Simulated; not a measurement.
# Locating the muon in YSF

Positive muons stop in YSF. The zero-field polarisation below is simulated for a site relaxed by PBE, from the dipoles of the nearest spin-1/2 nuclei alone.

Zero field, powder, muon with the nuclei of the cluster table alone, static positions. The muon polarisation, P(t) by time:

```
time (μs)  muon polarisation, P(t)
      0.0                        1
      0.5                    0.978
      1.0                    0.913
      1.5                    0.811
      2.0                    0.680
      2.5                    0.531
      3.0                    0.376
      3.5                    0.226
      4.0                   0.0932
      4.5                  -0.0140
      5.0                  -0.0890
      5.5                   -0.129
      6.0                   -0.134
      6.5                   -0.107
      7.0                  -0.0565
      7.5                   0.0103
      8.0                   0.0830
      8.5                    0.152
      9.0                    0.207
      9.5                    0.241
     10.0                    0.249
     10.5                    0.230
     11.0                    0.184
     11.5                    0.115
     12.0                   0.0310
     12.5                  -0.0610
     13.0                   -0.151
     13.5                   -0.231
     14.0                   -0.291
     14.5                   -0.326
     15.0                   -0.332
```

**Question.** Which nuclei are coupled to the muon, and how far away are they?

The cluster is ¹⁹F at 1.75 Å. The muon's nearest atoms: S 1.38 Å, F 1.75 Å, Y 2.73 Å, F 3.14 Å. Other geometries may fit nearly as well.

The run (relaxation of atoms, PBE, Y4HS4F4, 13 atoms, charge +1, k-mesh 3×3×1, cutoff 420 eV) took 49 s on 4 threads of Arm Neoverse V1, shared host.

[Logs are printed without paths, hosts, clocks, repeated set-up lines and the standing remarks that a program may print on its own settings, such as how far it seeks lower states.]

[Hosts, paths, dates, database ids (printed as entryN), source tags and the programs' standing remarks are cut or masked in the printed files.]
